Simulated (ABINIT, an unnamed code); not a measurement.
## YbP (Fm-3m): from the cell to the phonon bands

Aim: the phonon dispersion of YbP (Fm-3m), checked by a second program.

Calculated with ABINIT 10.8.3; DFT PBE, scalar-relativistic, plane waves, PseudoDojo norm-conserving, 4f in core pseudopotentials.

**1. Starting point**

The structure is cubic, space group Fm-3m (No. 225). Conventional cell: a = 5.551 Å, b = 5.551 Å, c = 5.551 Å, α = 90.00°, β = 90.00°, γ = 90.00°. Nearest to Yb lie 6 P at 2.78 Å. Nearest to P lie 6 Yb at 2.78 Å. Farther neighbours are not listed.

As a file:

```cif
data_structure
_symmetry_space_group_name_H-M 'P 1'
_symmetry_Int_Tables_number 1
_cell_length_a 3.9255
_cell_length_b 3.9255
_cell_length_c 3.9255
_cell_angle_alpha 60.000
_cell_angle_beta 60.000
_cell_angle_gamma 60.000
_cell_volume 42.77
loop_
_atom_site_label
_atom_site_type_symbol
_atom_site_fract_x
_atom_site_fract_y
_atom_site_fract_z
_atom_site_occupancy
Yb1 Yb 0.50000 0.50000 0.50000 1
P2 P 0.00000 0.00000 0.00000 1
```

**2. A first look**

A first run with smearing and empty bands tells whether the crystal has a gap, which decides between fixed occupations and smearing later on.

probe.abi reads:

```
# ground state
tolvrs 1.0d-08
prtden 1
prtwf 1

# basis, mesh and filling
ecut 19.0
ngkpt 6 6 6
nshiftk 1
shiftk 0.0 0.0 0.0
istwfk *1
occopt 7
tsmear 0.005
nband 14
nstep 100
diemac 9.0
prtebands 0
prtgsr 0

# cell and atoms
acell 7.41812613 7.41812613 7.41812613
rprim 
    0.0 0.7071067812 0.7071067812
    0.7071067812 0.0 0.7071067812
    0.7071067812 0.7071067812 0.0
ntypat 2
znucl 70 15
natom 2
typat 1 2
xred 
    0.5 0.5 0.5
    0.0 0.0 0.0
pp_dirpath "./pseudo"
pseudos "Yb.upf, P.upf"
```

Started as:

```
> OMP_NUM_THREADS=1 mpirun -n 4 abinit probe.abi > probe.log
```

Numbers of over 12 decimals in the logs are rounded to 6 here.

probe.abo, the main output file:

```text
[banners, grids, parts of the stress and lines that vanish by symmetry left out]
- input  file    -> probe.abi
- output file    -> probe.abo
- root for input  files -> probei
[...]
Symmetries : space group Fm -3 m (#225); Bravais cF (face-center cubic)
[...]
mpw =        1158          nfft =       27000          nkpt =          16
[...]
== DATASET  1 ==================================================================
[...]
cutoff_energies: {ecut:  19.0, pawecutdg:  -1.0, }
[...]
ETOT  1  -53.579643226090    -5.358E+01 6.484E-02 7.193E+01
 ETOT  2  -53.612507913330    -3.286E-02 9.675E-04 2.218E+01
 ETOT  3  -53.619932697433    -7.425E-03 1.596E-03 9.812E-03
 ETOT  4  -53.619936622102    -3.925E-06 5.198E-04 3.577E-04
 ETOT  5  -53.619936771319    -1.492E-07 7.752E-04 2.122E-06
 ETOT  6  -53.619936771796    -4.762E-10 2.159E-04 1.355E-07
 ETOT  7  -53.619936771818    -2.272E-11 2.766E-04 1.730E-09
 At SCF step    7       vres2   =  1.73E-09 < tolvrs=  1.00E-08 =>converged.
[...]
sigma(1 1)=  1.16915386E-04  sigma(3 2)=  0.00000000E+00
  sigma(2 2)=  1.16915386E-04  sigma(3 1)=  0.00000000E+00
  sigma(3 3)=  1.16915386E-04  sigma(2 1)=  0.00000000E+00
[...]
convergence: {deltae: -2.272E-11, res2:  1.730E-09, residm:  2.766E-04, diffor: null, }
etotal    :  -5.36199368E+01
[...]
sigma(1 1)=  1.16915386E-04  sigma(3 2)=  0.00000000E+00
  sigma(2 2)=  1.16915386E-04  sigma(3 1)=  0.00000000E+00
  sigma(3 3)=  1.16915386E-04  sigma(2 1)=  0.00000000E+00
[...]
- sigma(1 1)=  3.43976942E+00  sigma(3 2)=  0.00000000E+00
- sigma(2 2)=  3.43976942E+00  sigma(3 1)=  0.00000000E+00
- sigma(3 3)=  3.43976942E+00  sigma(2 1)=  0.00000000E+00
[...]
fcart     -0.0000000000E+00 -0.0000000000E+00 -0.0000000000E+00
           strten      1.1691538618E-04  1.1691538618E-04  1.1691538618E-04
================================================================================

[key lines of the parts left out:]
pressure_GPa:  -3.4398E+00
```

The job ended after 4.5 s (4 MPI ranks of Arm Neoverse V1, shared host).

This step gave:

```
volume per atom   : 21.39 Å³
pressure          : -3.440 GPa
gap on the k-mesh : 0 eV
```

No gap opens on this mesh, so smearing is kept; the printed pressure holds the stress of the finite basis too.

**3. Relaxing the cell and atoms**

The harmonic expansion needs vanishing forces, and a free crystal bears no stress, so cell and atoms are brought to rest. Stress is more sensitive to the basis than forces are: the last 3 Ha under the cutoff are smoothed with ecutsm, and the cutoff is raised above that of the later runs.

relax.abi reads:

```
# relaxation
ionmov 2
optcell 2
dilatmx 1.08
ntime 40
tolmxf 1.0d-05
tolvrs 1.0d-14
prtwf 0
prtden 0
chksymtnons 0

# basis, mesh and filling
ecut 25.0
ecutsm 3.0
ngkpt 8 8 8
nshiftk 1
shiftk 0.0 0.0 0.0
istwfk *1
occopt 7
tsmear 0.01
nband 14
nstep 100
diemac 1000000.0
prtebands 0
prtgsr 0

# cell and atoms
acell 7.41812613 7.41812613 7.41812613
rprim 
    0.0 0.7071067812 0.7071067812
    0.7071067812 0.0 0.7071067812
    0.7071067812 0.7071067812 0.0
ntypat 2
znucl 70 15
natom 2
typat 1 2
xred 
    0.5 0.5 0.5
    0.0 0.0 0.0
pp_dirpath "./pseudo"
pseudos "Yb.upf, P.upf"
```

Started as:

```
> OMP_NUM_THREADS=1 mpirun -n 4 abinit relax.abi > relax.log
```

relax.abo, the main output file:

```text
[banners, grids, parts of the stress and lines that vanish by symmetry left out]
- input  file    -> relax.abi
- output file    -> relax.abo
- root for input  files -> relaxi
[...]
Symmetries : space group Fm -3 m (#225); Bravais cF (face-center cubic)
[...]
mpw =        2200          nfft =       64000          nkpt =          29
[...]
== DATASET  1 ==================================================================
[...]
cutoff_energies: {ecut:  25.0, pawecutdg:  -1.0, }
[...]
ETOT  1  -53.582335884799    -5.358E+01 5.421E-02 1.642E+02
 ETOT  2  -53.622159705207    -3.982E-02 5.985E-03 2.810E+01
 ETOT  3  -53.626046129947    -3.886E-03 7.813E-04 1.181E-02
 ETOT  4  -53.626047510058    -1.380E-06 7.629E-04 6.337E-05
 ETOT  5  -53.626047516409    -6.351E-09 7.418E-04 4.057E-06
[...]
At SCF step   10       vres2   =  6.65E-16 < tolvrs=  1.00E-14 =>converged.
[...]
sigma(1 1)=  4.29599372E-07  sigma(3 2)=  0.00000000E+00
  sigma(2 2)=  4.29599372E-07  sigma(3 1)=  0.00000000E+00
  sigma(3 3)=  4.29599372E-07  sigma(2 1)=  0.00000000E+00
[...]
convergence: {deltae: -1.656E-12, res2:  6.655E-16, residm:  1.603E-04, diffor: null, }
etotal    :  -5.36260475E+01
[...]
ETOT  1  -53.626047514889    -5.363E+01 8.186E-05 5.708E-05
[...]
At SCF step    7       vres2   =  6.36E-15 < tolvrs=  1.00E-14 =>converged.
[...]
sigma(1 1)=  3.11635533E-07  sigma(3 2)=  0.00000000E+00
  sigma(2 2)=  3.11635533E-07  sigma(3 1)=  0.00000000E+00
  sigma(3 3)=  3.11635533E-07  sigma(2 1)=  0.00000000E+00
[...]
convergence: {deltae:  7.532E-13, res2:  6.360E-15, residm:  7.964E-06, diffor: null, }
etotal    :  -5.36260475E+01
[...]
ETOT  1  -53.626047483355    -5.363E+01 4.185E-06 3.982E-04
[...]
ETOT  7  -53.626047525528     7.745E-13 3.992E-07 4.490E-14
 ETOT  8  -53.626047525529    -8.669E-13 3.332E-07 6.215E-17
 At SCF step    8       vres2   =  6.21E-17 < tolvrs=  1.00E-14 =>converged.
[...]
sigma(1 1)= -2.73748732E-11  sigma(3 2)=  0.00000000E+00
  sigma(2 2)= -2.73748723E-11  sigma(3 1)=  0.00000000E+00
  sigma(3 3)= -2.73748741E-11  sigma(2 1)=  0.00000000E+00
[...]
convergence: {deltae: -8.669E-13, res2:  6.215E-17, residm:  3.332E-07, diffor: null, }
etotal    :  -5.36260475E+01
[...]
At Broyd/MD step   3, gradients are converged :
[...]
sigma(1 1)= -2.73748732E-11  sigma(3 2)=  0.00000000E+00
  sigma(2 2)= -2.73748723E-11  sigma(3 1)=  0.00000000E+00
  sigma(3 3)= -2.73748741E-11  sigma(2 1)=  0.00000000E+00
[...]
- sigma(1 1)= -8.05396576E-07  sigma(3 2)=  0.00000000E+00
- sigma(2 2)= -8.05396550E-07  sigma(3 1)=  0.00000000E+00
- sigma(3 3)= -8.05396601E-07  sigma(2 1)=  0.00000000E+00
[...]
fcart     -0.0000000000E+00 -0.0000000000E+00 -0.0000000000E+00
           strten     -2.7374873202E-11 -2.7374872334E-11 -2.7374874069E-11
================================================================================

[key lines of the parts left out:]
pressure_GPa:   8.0540E-07
Total energy (etotal) [Ha]= -5.36260475255293E+01
```

Run time: 31 s. Hardware: 4 MPI ranks.

Little changed from the start: no atom moved by 0.005 Å and no cell edge by 0.1 %.

Numbers from this step:

```
volume per atom : 21.38 Å³
pressure        : 8.05e-7 GPa
```

The volume changes by -0.0 % in this run and stands -0.0 % from the first cell.

**4. Ground state**

First-order wavefunctions inherit every error of the ground state, hence the very tight tolvrs. Smearing stays on, as the first look found no gap above 0.3 eV.

gs.abi reads:

```
# ground state
tolvrs 1.0d-16
prtden 1
prtwf 1

# basis, mesh and filling
ecut 19.0
ngkpt 8 8 8
nshiftk 1
shiftk 0.0 0.0 0.0
istwfk *1
occopt 7
tsmear 0.01
nband 14
nstep 100
diemac 1000000.0
prtebands 0
prtgsr 0

# cell and atoms
acell 7.417777994 7.417777994 7.417777994
rprim 
    0.0 0.7071067812 0.7071067812
    0.7071067812 0.0 0.7071067812
    0.7071067812 0.7071067812 0.0
ntypat 2
znucl 70 15
natom 2
typat 1 2
xred 
    0.5 0.5 0.5
    0.0 0.0 0.0
pp_dirpath "./pseudo"
pseudos "Yb.upf, P.upf"
```

Started as:

```
> OMP_NUM_THREADS=1 mpirun -n 4 abinit gs.abi > gs.log
```

gs.abo, the main output file:

```text
[banners, grids, parts of the stress and lines that vanish by symmetry left out]
- input  file    -> gs.abi
- output file    -> gs.abo
- root for input  files -> gsi
[...]
Symmetries : space group Fm -3 m (#225); Bravais cF (face-center cubic)
[...]
mpw =        1158          nfft =       27000          nkpt =          29
[...]
== DATASET  1 ==================================================================
[...]
cutoff_energies: {ecut:  19.0, pawecutdg:  -1.0, }
[...]
ETOT  1  -53.579432310794    -5.358E+01 7.956E-02 7.182E+01
 ETOT  2  -53.615992153540    -3.656E-02 8.404E-03 1.315E+01
 ETOT  3  -53.620281555784    -4.289E-03 1.203E-02 7.284E-03
 ETOT  4  -53.620286731199    -5.175E-06 1.144E-03 9.975E-05
 ETOT  5  -53.620286760842    -2.964E-08 7.277E-04 1.307E-06
[...]
ETOT 10  -53.620286761170     3.411E-13 3.674E-05 3.790E-16
 ETOT 11  -53.620286761169     7.532E-13 6.012E-06 1.341E-17
 At SCF step   11       vres2   =  1.34E-17 < tolvrs=  1.00E-16 =>converged.
[...]
sigma(1 1)=  1.21660362E-04  sigma(3 2)=  0.00000000E+00
  sigma(2 2)=  1.21660362E-04  sigma(3 1)=  0.00000000E+00
  sigma(3 3)=  1.21660362E-04  sigma(2 1)=  0.00000000E+00
[...]
convergence: {deltae:  7.532E-13, res2:  1.341E-17, residm:  6.012E-06, diffor: null, }
etotal    :  -5.36202868E+01
[...]
sigma(1 1)=  1.21660362E-04  sigma(3 2)=  0.00000000E+00
  sigma(2 2)=  1.21660362E-04  sigma(3 1)=  0.00000000E+00
  sigma(3 3)=  1.21660362E-04  sigma(2 1)=  0.00000000E+00
[...]
- sigma(1 1)=  3.57937142E+00  sigma(3 2)=  0.00000000E+00
- sigma(2 2)=  3.57937142E+00  sigma(3 1)=  0.00000000E+00
- sigma(3 3)=  3.57937142E+00  sigma(2 1)=  0.00000000E+00
[...]
fcart     -0.0000000000E+00 -0.0000000000E+00 -0.0000000000E+00
           strten      1.2166036181E-04  1.2166036181E-04  1.2166036181E-04
================================================================================

[key lines of the parts left out:]
pressure_GPa:  -3.5794E+00
```

Elapsed: 8.4 s, on 4 MPI ranks.

This step gave:

| Item | Value |
| --- | --- |
| pressure | -3.579 GPa |

The cell stands at -3.6 GPa: the relaxation ran with a smoothed and higher cutoff, and the difference is a stress of the finite basis. A stress of this size shows a cutoff too low for these files.

[end of part 1 of 4]

[Host names and launcher messages were left out of these logs when they were recorded.]

[Logs are printed without paths, hosts, clocks, repeated set-up lines and the standing remarks that a program may print on its own settings, such as how far it seeks lower states.]

[Hosts, paths, dates, database ids (printed as entryN), source tags and the programs' standing remarks are cut or masked in the printed files.]
